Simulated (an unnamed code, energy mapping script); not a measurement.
# EuP: J from the energies of magnetic orders, part 2 of 3

Aim: the exchange couplings of EuP from the energies of a few collinear orders, and the ordering temperature that they give.

PBE with U on Eu f by linear response, ortho-atomic projectors; plane waves, U on orthogonalised atomic orbitals unless named otherwise, collinear spin, no spin–orbit coupling.

So far. Step 4 (Run 1 (parallel; cell A, 4 atoms)): The run ends ferromagnetic.

**5. Order 2: compensated +−, cell A of 4 atoms**

Level of this step: PBE with U = 7.3 eV on Eu f, ortho-atomic projectors (unnamed code).

This order reverses 6 of the 12 neighbours at 4.18 Å, 6 of the 6 neighbours at 5.92 Å and 12 of the 24 neighbours at 7.25 Å, counted for an average magnetic atom.

input.yaml

```yaml
crystal:
  lattice:
    - [0.0, -2.958073339, -2.958073339]
    - [-2.958073339, 0.0, -2.958073339]
    - [2.958073339, 2.958073339, -5.916146678]
  atoms:
    - { symbol: Eu, position: [0.5, 0.5, 0.5], spin: 7.0 }
    - { symbol: Eu, position: [0.0, 0.0, 0.0], spin: -7.0 }
    - { symbol: P, position: [0.75, 0.75, 0.75] }
    - { symbol: P, position: [0.25, 0.25, 0.25] }
magnetization:
  spin_polarized: true
kpoints:
  mp_grid: { grid: [11, 11, 11] }
hamiltonian:
  xc: pbe
  hubbard:
    sites:
      - { species: Eu, l: f, u_eff: 7.3 }
      - { site: 0, l: f, u_eff: 7.3, starting_ns: [{ spin: up, occupation_matrix: eu1_major }, { spin: down, occupation_matrix: eu1_minor }] }
      - { site: 1, l: f, u_eff: 7.3, starting_ns: [{ spin: up, occupation_matrix: eu1_minor }, { spin: down, occupation_matrix: eu1_major }] }
    projectors: ortho-atomic
    occupation_matrices:
      eu1_major:
        matrix:
          - [0.965, 0.0, 0.0, 0.0, 0.0, 0.0, 0.0]
          - [0.0, 0.98, 0.0, 0.0, 0.0, 0.011, 0.0]
          - [0.0, 0.0, 0.98, 0.0, 0.0, 0.0, -0.011]
          - [0.0, 0.0, 0.0, 0.988, 0.0, 0.0, 0.0]
          - [0.0, 0.0, 0.0, 0.0, 0.996, 0.0, 0.0]
          - [0.0, 0.011, 0.0, 0.0, 0.0, 0.974, 0.0]
          - [0.0, 0.0, -0.011, 0.0, 0.0, 0.0, 0.974]
      eu1_minor:
        matrix:
          - [0.002, 0.0, 0.0, 0.0, 0.0, 0.0, 0.0]
          - [0.0, 0.001, 0.0, 0.0, 0.0, -0.001, 0.0]
          - [0.0, 0.0, 0.001, 0.0, 0.0, 0.0, 0.001]
          - [0.0, 0.0, 0.0, 0.001, 0.0, 0.0, 0.0]
          - [0.0, 0.0, 0.0, 0.0, 0.001, 0.0, 0.0]
          - [0.0, -0.001, 0.0, 0.0, 0.0, 0.002, 0.0]
          - [0.0, 0.0, 0.001, 0.0, 0.0, 0.0, 0.002]
scf:
  occupations: { method: fermi_dirac, width: 0.1 }
output:
  eigenvalues: true
```

Launch:

```console
$ dft run input.yaml --threads 4 --pin off --max-ram 8192MiB --backend cpu --events-out ev --progress --plain --runs-dir out
```

Numbers of over 12 decimals in the logs are rounded to 6 here.

What it wrote:

```text
[...]
Crystal: 4 atoms, lattice volume = 103.535 Å³
Basis set: ecut = 420 eV, 1973 PW (Γ)
Bands: 35, of which v1, the nominal top of the filled ones, is band 22 counted from 1 (21 counted from 0)
Symmetry: 4 space group operations
k-points: 366 of 1331
[...]
Starting moments: Σ|m| = 14 μB on 2 of 4 sites
[...]
SCF iter   1: F=—  HF=-19043.042780 eV  |F-HF|=—  |Δ(HF+E_count)|=         —  Δρ=2.51e-1 (↑2.51e-1 ↓2.51e-1)  dr2=4.77e0  dr2_m=5.85e1  M=0.000 μB ∫|m|=14.744 μB  β_m=1.00  ethr=3.10e-3  ⟨swp⟩=6.1  Hψ=60140  notcnv=0  defer=231
[...]
SCF iter  16: F=-19046.917834 eV  HF=-19046.917834 eV  |F-HF|=1.18e-8  |Δ(HF+E_count)|=   1.20e-8  Δρ=1.90e-6 (↑1.90e-6 ↓1.90e-6)  dr2=9.46e-9  dr2_m=1.27e-9  M=0.000 μB ∫|m|=14.129 μB  ethr=2.27e-10  ⟨swp⟩=16.8  Hψ=86460  notcnv=0
SCF 1 converged in 16 iterations: F = -19046.917834 eV  dr2 = 9.46e-9
[...]
SCF converged after 16 iterations
Magnetization: 0.0000 μB (22.0000 up, 22.0000 down)
Absolute magnetization: 14.1304 μB (∫|ρ↑−ρ↓|, with the PAW one-centre terms)
[...]
Per-site moments (μB) at R_I (Å): [(6.786484, 1.220205), (-6.786484, 1.220205), (-4.191343864788238e-17, 1.220205), (8.941627111608538e-18, 1.220205)]
Free energy (F): -19046.917834 eV
[...]
Internal energy: -19046.784337 eV  (E = F + TS)
E sigma→0 (E₀):  -19046.851085 eV
Entropy (-TS):   -0.133497 eV (-33.374 meV/atom)
Fermi energy:    8.676192 eV
[...]
--- Specified on-site occupations, and those of the state reported ---
  electrons in the specified blocks: 13.7340 specified, 13.7237 found
[...]
--- Band table (eV; the first three rows and the last of 732) ---
  k-point 0 ↑: bands = [... 18 lower, 7.7334, 7.7334, 9.8770, 9.8903, 9.8903, 11.9080, 11.9080, 11.9155, ... 9 higher]
  k-point 1 ↑: bands = [... 18 lower, 7.7667, 7.7667, 9.7354, 9.8110, 9.8110, 11.9521, 11.9521, 11.9545, ... 9 higher]
  k-point 2 ↑: bands = [... 18 lower, 7.8590, 7.8590, 9.3875, 9.6087, 9.6087, 12.0242, 12.0701, 12.0701, ... 9 higher]
  k-point 365 ↓: bands = [... 18 lower, 7.4575, 7.8671, 8.0531, 8.1474, 8.4791, 11.6674, 12.4154, 14.4417, ... 9 higher]
Occupation matrices written to <dir>
```

Wall time 42 s (4 threads of Arm Neoverse V1, shared host); peak memory 2.1 GiB.

Spin moment in the sphere by atom:

| atom | spin moment in the sphere (μB) |
| --- | --- |
| Eu1 | 6.79 |
| Eu2 | -6.79 |
| P3 | 0.00 |
| P4 | 0.00 |

The run ends antiferromagnetic, 15.32 meV a magnetic atom below the parallel order of its cell (energies taken at zero occupation width, not the printed F).

**6. Order 3: parallel, cell B of 4 atoms**

A new cell needs its own zero of energy.

This run holds the same structure in another cell (c 7.246 → 5.916 Å, α 73.2 → 90.0°, β 73.2 → 90.0°, γ 60.0 → 90.0°).

Changes to input.yaml since step 5:

```diff
@@ -3,9 +3,9 @@
     - [0.0, -2.958073339, -2.958073339]
-    - [-2.958073339, 0.0, -2.958073339]
-    - [2.958073339, 2.958073339, -5.916146678]
+    - [0.0, 2.958073339, -2.958073339]
+    - [5.916146678, 0.0, 0.0]
   atoms:
     - { symbol: Eu, position: [0.5, 0.5, 0.5], spin: 7.0 }
-    - { symbol: Eu, position: [0.0, 0.0, 0.0], spin: -7.0 }
-    - { symbol: P, position: [0.75, 0.75, 0.75] }
-    - { symbol: P, position: [0.25, 0.25, 0.25] }
+    - { symbol: Eu, position: [0.0, 0.0, 0.0], spin: 7.0 }
+    - { symbol: P, position: [0.5, 0.5, 0.0] }
+    - { symbol: P, position: [0.0, 0.0, 0.5] }
 magnetization:
@@ -13,3 +13,3 @@
 kpoints:
-  mp_grid: { grid: [11, 11, 11] }
+  mp_grid: { grid: [9, 9, 7] }
 hamiltonian:
@@ -20,3 +20,3 @@
       - { site: 0, l: f, u_eff: 7.3, starting_ns: [{ spin: up, occupation_matrix: eu1_major }, { spin: down, occupation_matrix: eu1_minor }] }
-      - { site: 1, l: f, u_eff: 7.3, starting_ns: [{ spin: up, occupation_matrix: eu1_minor }, { spin: down, occupation_matrix: eu1_major }] }
+      - { site: 1, l: f, u_eff: 7.3, starting_ns: [{ spin: up, occupation_matrix: eu1_major }, { spin: down, occupation_matrix: eu1_minor }] }
     projectors: ortho-atomic
```

What it wrote:

```text
[...]
Crystal: 4 atoms, lattice volume = 103.535 Å³
Basis set: ecut = 420 eV, 1963 PW (Γ)
Bands: 35, of which v1, the nominal top of the filled ones, is band 22 counted from 1 (21 counted from 0)
Symmetry: 16 space group operations
k-points: 100 of 567
[...]
Starting moments: Σ|m| = 14 μB on 2 of 4 sites
[...]
k-point 0 ↑: bands = [... 18 lower, 7.3503, 7.3535, 7.3535, 7.3966, 7.3966, 7.4330, 7.4823, 9.3815, ... 9 higher]
  k-point 1 ↑: bands = [... 18 lower, 7.2970, 7.3443, 7.3466, 7.3466, 7.3876, 7.3876, 7.4674, 9.3714, ... 9 higher]
  k-point 2 ↑: bands = [... 18 lower, 7.2605, 7.3279, 7.3310, 7.3310, 7.3634, 7.3634, 7.5346, 8.6503, ... 9 higher]
  k-point 99 ↓: bands = [... 18 lower, 13.8562, 13.8629, 14.9471, 15.0370, 16.2023, 16.2928, 16.6201, 16.6818, ... 9 higher]
Occupation matrices written to <dir>
[key lines of the parts left out:]
SCF converged after 20 iterations
Magnetization: 13.3902 μB (28.6951 up, 15.3049 down)
Free energy (F): -19046.885776 eV
Fermi energy:    8.637440 eV
```

Elapsed: 37 s, on 4 threads; peak memory 0.92 GiB.

The run ends ferromagnetic. For each magnetic atom its energy differs from the parallel run of the first cell by 1.81 meV, an error that one common reference would have brought in.

**7. Run 4 (compensated +−; cell B, 4 atoms)**

This order reverses 8 of the 12 neighbours at 4.18 Å, 0 of the 6 neighbours at 5.92 Å and 16 of the 24 neighbours at 7.25 Å, counted for an average magnetic atom.

Changes to input.yaml since step 6:

```diff
@@ -7,3 +7,3 @@
     - { symbol: Eu, position: [0.5, 0.5, 0.5], spin: 7.0 }
-    - { symbol: Eu, position: [0.0, 0.0, 0.0], spin: 7.0 }
+    - { symbol: Eu, position: [0.0, 0.0, 0.0], spin: -7.0 }
     - { symbol: P, position: [0.5, 0.5, 0.0] }
@@ -20,3 +20,3 @@
       - { site: 0, l: f, u_eff: 7.3, starting_ns: [{ spin: up, occupation_matrix: eu1_major }, { spin: down, occupation_matrix: eu1_minor }] }
-      - { site: 1, l: f, u_eff: 7.3, starting_ns: [{ spin: up, occupation_matrix: eu1_major }, { spin: down, occupation_matrix: eu1_minor }] }
+      - { site: 1, l: f, u_eff: 7.3, starting_ns: [{ spin: up, occupation_matrix: eu1_minor }, { spin: down, occupation_matrix: eu1_major }] }
     projectors: ortho-atomic
```

What it wrote:

```text
[...]
Crystal: 4 atoms, lattice volume = 103.535 Å³
Basis set: ecut = 420 eV, 1963 PW (Γ)
Bands: 35, of which v1, the nominal top of the filled ones, is band 22 counted from 1 (21 counted from 0)
Symmetry: 8 space group operations
k-points: 100 of 567
[...]
Starting moments: Σ|m| = 14 μB on 2 of 4 sites
[...]
k-point 0 ↑: bands = [... 18 lower, 9.1238, 9.1238, 9.8633, 9.8890, 9.9144, 9.9144, 11.9161, 11.9161, ... 9 higher]
  k-point 1 ↑: bands = [... 18 lower, 9.1029, 9.1029, 9.3200, 9.7868, 9.7868, 9.9316, 11.8366, 12.2215, ... 9 higher]
  k-point 2 ↑: bands = [... 18 lower, 8.4537, 9.0514, 9.0514, 9.5730, 9.5730, 10.1258, 11.4705, 12.8857, ... 9 higher]
  k-point 99 ↓: bands = [... 18 lower, 7.6777, 7.7965, 7.9524, 8.0249, 8.2702, 12.4210, 12.4265, 13.7227, ... 9 higher]
Occupation matrices written to <dir>
[key lines of the parts left out:]
SCF converged after 17 iterations
Magnetization: 0.0000 μB (22.0000 up, 22.0000 down)
Free energy (F): -19046.887949 eV
Fermi energy:    8.655932 eV
```

The job ended after 15 s (4 threads; peak memory 0.9 GiB; 53 s of CPU time).

The run ends antiferromagnetic, 1.29 meV a magnetic atom below the parallel order of its cell (energies taken at zero occupation width, not the printed F).

**8. Parallel start in cell C (6 atoms)**

A new cell needs its own zero of energy.

Changes to input.yaml since step 7:

```diff
@@ -2,10 +2,12 @@
   lattice:
-    - [0.0, -2.958073339, -2.958073339]
-    - [0.0, 2.958073339, -2.958073339]
-    - [5.916146678, 0.0, 0.0]
+    - [0.0, 2.958073339, 2.958073339]
+    - [-2.958073339, 0.0, -2.958073339]
+    - [-5.916146678, -5.916146678, 5.916146678]
   atoms:
-    - { symbol: Eu, position: [0.5, 0.5, 0.5], spin: 7.0 }
-    - { symbol: Eu, position: [0.0, 0.0, 0.0], spin: -7.0 }
-    - { symbol: P, position: [0.5, 0.5, 0.0] }
+    - { symbol: Eu, position: [0.0, 0.0, 0.0], spin: 7.0 }
+    - { symbol: Eu, position: [0.333333333, 0.666666667, 0.666666667], spin: 7.0 }
+    - { symbol: Eu, position: [0.666666667, 0.333333333, 0.333333333], spin: 7.0 }
+    - { symbol: P, position: [0.666666667, 0.333333333, 0.833333333] }
     - { symbol: P, position: [0.0, 0.0, 0.5] }
+    - { symbol: P, position: [0.333333333, 0.666666667, 0.166666667] }
 magnetization:
@@ -13,3 +15,3 @@
 kpoints:
-  mp_grid: { grid: [9, 9, 7] }
+  mp_grid: { grid: [11, 11, 4] }
 hamiltonian:
@@ -20,3 +22,4 @@
       - { site: 0, l: f, u_eff: 7.3, starting_ns: [{ spin: up, occupation_matrix: eu1_major }, { spin: down, occupation_matrix: eu1_minor }] }
-      - { site: 1, l: f, u_eff: 7.3, starting_ns: [{ spin: up, occupation_matrix: eu1_minor }, { spin: down, occupation_matrix: eu1_major }] }
+      - { site: 1, l: f, u_eff: 7.3, starting_ns: [{ spin: up, occupation_matrix: eu1_major }, { spin: down, occupation_matrix: eu1_minor }] }
+      - { site: 2, l: f, u_eff: 7.3, starting_ns: [{ spin: up, occupation_matrix: eu1_major }, { spin: down, occupation_matrix: eu1_minor }] }
     projectors: ortho-atomic
```

What it wrote:

```text
[...]
Crystal: 6 atoms, lattice volume = 155.302 Å³
Basis set: ecut = 420 eV, 2981 PW (Γ)
Bands: 53, of which v1, the nominal top of the filled ones, is band 33 counted from 1 (32 counted from 0)
Symmetry: 12 space group operations
k-points: 138 of 484
[...]
Starting moments: Σ|m| = 21 μB on 3 of 6 sites
[...]
k-point 0 ↑: bands = [... 29 lower, 7.2601, 7.2601, 7.3494, 7.3494, 7.3503, 7.3542, 7.3542, 7.7200, ... 16 higher]
  k-point 1 ↑: bands = [... 29 lower, 7.3391, 7.3391, 7.3507, 7.3529, 7.3551, 7.3577, 7.3577, 7.5361, ... 16 higher]
  k-point 2 ↑: bands = [... 29 lower, 7.3129, 7.3129, 7.3516, 7.3516, 7.3555, 7.4636, 7.4636, 7.4865, ... 16 higher]
  k-point 137 ↓: bands = [... 29 lower, 15.0284, 15.1234, 15.4261, 15.5329, 15.7700, 16.2978, 16.4041, 16.6131, ... 16 higher]
Occupation matrices written to <dir>
[key lines of the parts left out:]
SCF converged after 17 iterations
Magnetization: 20.0571 μB (43.0285 up, 22.9715 down)
Free energy (F): -28570.331099 eV
Fermi energy:    8.638782 eV
```

It took 1.9 min on 4 threads; peak memory 2 GiB.

The run ends ferromagnetic. For each magnetic atom its energy differs from the parallel run of the first cell by 0.30 meV, an error that one common reference would have brought in.

**9. Order 6: uncompensated ++−, cell C of 6 atoms**

This order reverses 4 of the 12 neighbours at 4.18 Å, 4 of the 6 neighbours at 5.92 Å and 12 of the 24 neighbours at 7.25 Å, counted for an average magnetic atom.

Changes to input.yaml since step 8:

```diff
@@ -8,3 +8,3 @@
     - { symbol: Eu, position: [0.333333333, 0.666666667, 0.666666667], spin: 7.0 }
-    - { symbol: Eu, position: [0.666666667, 0.333333333, 0.333333333], spin: 7.0 }
+    - { symbol: Eu, position: [0.666666667, 0.333333333, 0.333333333], spin: -7.0 }
     - { symbol: P, position: [0.666666667, 0.333333333, 0.833333333] }
@@ -23,3 +23,3 @@
       - { site: 1, l: f, u_eff: 7.3, starting_ns: [{ spin: up, occupation_matrix: eu1_major }, { spin: down, occupation_matrix: eu1_minor }] }
-      - { site: 2, l: f, u_eff: 7.3, starting_ns: [{ spin: up, occupation_matrix: eu1_major }, { spin: down, occupation_matrix: eu1_minor }] }
+      - { site: 2, l: f, u_eff: 7.3, starting_ns: [{ spin: up, occupation_matrix: eu1_minor }, { spin: down, occupation_matrix: eu1_major }] }
     projectors: ortho-atomic
```

What it wrote:

```text
[...]
Crystal: 6 atoms, lattice volume = 155.302 Å³
Basis set: ecut = 420 eV, 2981 PW (Γ)
Bands: 53, of which v1, the nominal top of the filled ones, is band 33 counted from 1 (32 counted from 0)
Symmetry: 4 space group operations
k-points: 138 of 484
[...]
Starting moments: Σ|m| = 21 μB on 3 of 6 sites
[...]
k-point 0 ↑: bands = [... 29 lower, 7.3473, 7.7436, 8.0685, 8.0685, 8.3037, 8.3037, 10.0066, 10.0269, ... 16 higher]
  k-point 1 ↑: bands = [... 29 lower, 7.3473, 7.8568, 7.8568, 7.9871, 8.6257, 8.6257, 9.5703, 9.7719, ... 16 higher]
  k-point 2 ↑: bands = [... 29 lower, 7.3473, 7.7331, 7.7331, 8.4673, 8.9545, 8.9684, 8.9684, 9.4193, ... 16 higher]
  k-point 137 ↓: bands = [... 29 lower, 8.9231, 9.0672, 10.1709, 12.0727, 13.4007, 14.1783, 14.6440, 14.7932, ... 16 higher]
Occupation matrices written to <dir>
[key lines of the parts left out:]
SCF converged after 18 iterations
Magnetization: 6.7129 μB (36.3564 up, 29.6436 down)
Free energy (F): -28570.376395 eV
Fermi energy:    8.659902 eV
```

Wall time 97 s (4 threads); peak memory 2 GiB; 6 min of CPU time.

The run ends ferrimagnetic, 17.02 meV a magnetic atom below the parallel order of its cell (energies taken at zero occupation width, not the printed F).

**10. Parallel start in cell D (6 atoms)**

The parallel order again, as the reference for this cell.

This run holds the same structure in another cell (b 4.183 → 5.916 Å, c 10.247 → 7.246 Å, α 90.0 → 114.1°, β 90.0 → 106.8°, γ 120.0 → 90.0°).

input.yaml

```yaml
crystal:
  lattice:
    - [0.0, -2.958073339, -2.958073339]
    - [-5.916146678, 0.0, 0.0]
    - [2.958073339, 5.916146678, -2.958073339]
  atoms:
    - { symbol: Eu, position: [0.666666667, 0.666666667, 0.333333333], spin: 7.0 }
    - { symbol: Eu, position: [0.333333333, 0.333333333, 0.666666667], spin: 7.0 }
    - { symbol: Eu, position: [0.0, 0.0, 0.0], spin: 7.0 }
    - { symbol: P, position: [0.666666667, 0.166666667, 0.333333333] }
    - { symbol: P, position: [0.333333333, 0.833333333, 0.666666667] }
    - { symbol: P, position: [0.0, 0.5, 0.0] }
magnetization:
  spin_polarized: true
kpoints:
  mp_grid: { grid: [10, 10, 10] }
hamiltonian:
  xc: pbe
  hubbard:
    sites:
      - { species: Eu, l: f, u_eff: 7.3 }
      - { site: 0, l: f, u_eff: 7.3, starting_ns: [{ spin: up, occupation_matrix: eu1_major }, { spin: down, occupation_matrix: eu1_minor }] }
      - { site: 1, l: f, u_eff: 7.3, starting_ns: [{ spin: up, occupation_matrix: eu1_major }, { spin: down, occupation_matrix: eu1_minor }] }
      - { site: 2, l: f, u_eff: 7.3, starting_ns: [{ spin: up, occupation_matrix: eu1_major }, { spin: down, occupation_matrix: eu1_minor }] }
    projectors: ortho-atomic
    occupation_matrices:
      eu1_major:
        matrix:
          - [0.965, 0.0, 0.0, 0.0, 0.0, 0.0, 0.0]
          - [0.0, 0.98, 0.0, 0.0, 0.0, 0.011, 0.0]
          - [0.0, 0.0, 0.98, 0.0, 0.0, 0.0, -0.011]
          - [0.0, 0.0, 0.0, 0.988, 0.0, 0.0, 0.0]
          - [0.0, 0.0, 0.0, 0.0, 0.996, 0.0, 0.0]
          - [0.0, 0.011, 0.0, 0.0, 0.0, 0.974, 0.0]
          - [0.0, 0.0, -0.011, 0.0, 0.0, 0.0, 0.974]
      eu1_minor:
        matrix:
          - [0.002, 0.0, 0.0, 0.0, 0.0, 0.0, 0.0]
          - [0.0, 0.001, 0.0, 0.0, 0.0, -0.001, 0.0]
          - [0.0, 0.0, 0.001, 0.0, 0.0, 0.0, 0.001]
          - [0.0, 0.0, 0.0, 0.001, 0.0, 0.0, 0.0]
          - [0.0, 0.0, 0.0, 0.0, 0.001, 0.0, 0.0]
          - [0.0, -0.001, 0.0, 0.0, 0.0, 0.002, 0.0]
          - [0.0, 0.0, 0.001, 0.0, 0.0, 0.0, 0.002]
scf:
  occupations: { method: fermi_dirac, width: 0.1 }
output:
  eigenvalues: true
```

What it wrote:

```text
[...]
Crystal: 6 atoms, lattice volume = 155.302 Å³
Basis set: ecut = 420 eV, 2995 PW (Γ)
Bands: 53, of which v1, the nominal top of the filled ones, is band 33 counted from 1 (32 counted from 0)
Symmetry: 12 space group operations
k-points: 282 of 1000
[...]
Starting moments: Σ|m| = 21 μB on 3 of 6 sites
[...]
k-point 0 ↑: bands = [... 29 lower, 7.3507, 7.3509, 7.3520, 7.4326, 7.4326, 7.4544, 7.4544, 7.4753, ... 16 higher]
  k-point 1 ↑: bands = [... 29 lower, 7.3458, 7.3476, 7.3515, 7.3736, 7.4334, 7.4370, 7.4706, 7.5134, ... 16 higher]
  k-point 2 ↑: bands = [... 29 lower, 7.3314, 7.3388, 7.3501, 7.4071, 7.4161, 7.4169, 7.4620, 7.5669, ... 16 higher]
  k-point 281 ↓: bands = [... 29 lower, 14.6379, 14.8674, 15.6375, 15.8007, 15.8054, 16.0813, 16.1650, 16.7813, ... 16 higher]
Occupation matrices written to <dir>
[key lines of the parts left out:]
SCF converged after 18 iterations
Magnetization: 20.0735 μB (43.0368 up, 22.9632 down)
Free energy (F): -28570.330780 eV
Fermi energy:    8.637116 eV
```

It took 4.3 min on 4 threads; peak memory 3.5 GiB; 15 min of CPU time.

The run ends ferromagnetic. For each magnetic atom its energy differs from the parallel run of the first cell by 0.56 meV, an error that one common reference would have brought in.

**11. Uncompensated ++− start in cell D (6 atoms)**

This order reverses 6.67 of the 12 neighbours at 4.18 Å, 2.67 of the 6 neighbours at 5.92 Å and 8 of the 24 neighbours at 7.25 Å, counted for an average magnetic atom.

Changes to input.yaml since step 10:

```diff
@@ -8,3 +8,3 @@
     - { symbol: Eu, position: [0.333333333, 0.333333333, 0.666666667], spin: 7.0 }
-    - { symbol: Eu, position: [0.0, 0.0, 0.0], spin: 7.0 }
+    - { symbol: Eu, position: [0.0, 0.0, 0.0], spin: -7.0 }
     - { symbol: P, position: [0.666666667, 0.166666667, 0.333333333] }
@@ -23,3 +23,3 @@
       - { site: 1, l: f, u_eff: 7.3, starting_ns: [{ spin: up, occupation_matrix: eu1_major }, { spin: down, occupation_matrix: eu1_minor }] }
-      - { site: 2, l: f, u_eff: 7.3, starting_ns: [{ spin: up, occupation_matrix: eu1_major }, { spin: down, occupation_matrix: eu1_minor }] }
+      - { site: 2, l: f, u_eff: 7.3, starting_ns: [{ spin: up, occupation_matrix: eu1_minor }, { spin: down, occupation_matrix: eu1_major }] }
     projectors: ortho-atomic
```

What it wrote:

```text
[...]
Crystal: 6 atoms, lattice volume = 155.302 Å³
Basis set: ecut = 420 eV, 2995 PW (Γ)
Bands: 53, of which v1, the nominal top of the filled ones, is band 33 counted from 1 (32 counted from 0)
Symmetry: 4 space group operations
k-points: 282 of 1000
[...]
Starting moments: Σ|m| = 21 μB on 3 of 6 sites
[...]
k-point 0 ↑: bands = [... 29 lower, 7.4657, 7.4969, 7.7533, 7.8285, 8.1168, 8.3169, 10.0006, 10.0010, ... 16 higher]
  k-point 1 ↑: bands = [... 29 lower, 7.4937, 7.6247, 7.6823, 7.9322, 8.0370, 8.4627, 9.7707, 9.8621, ... 16 higher]
  k-point 2 ↑: bands = [... 29 lower, 7.5197, 7.6128, 7.9747, 7.9860, 8.0995, 8.7040, 9.2795, 9.5294, ... 16 higher]
  k-point 281 ↓: bands = [... 29 lower, 7.9414, 8.0086, 12.9660, 13.0214, 13.5394, 13.6729, 14.0091, 14.4816, ... 16 higher]
Occupation matrices written to <dir>
[key lines of the parts left out:]
SCF converged after 16 iterations
Magnetization: 6.7004 μB (36.3502 up, 29.6498 down)
Free energy (F): -28570.354075 eV
Fermi energy:    8.663386 eV
```

The job ended after 3.1 min (4 threads; peak memory 3.7 GiB).

The run ends ferrimagnetic, 7.99 meV a magnetic atom below the parallel order of its cell (energies taken at zero occupation width, not the printed F).

(Continued in part 3 of 3.)

[Logs and program files are shortened in this print: banners, set-up blocks, solver, clock and traceback lines can be left out without a mark of their own.]

[Logs are printed without paths, hosts, clocks, repeated set-up lines and the standing remarks that a program may print on its own settings, such as how far it seeks lower states.]

[Hosts, paths, dates, database ids (printed as entryN), source tags and the programs' standing remarks are cut or masked in the printed files.]

[Where a cell is said to come from a database of computed structures, the database is the Materials Project.]
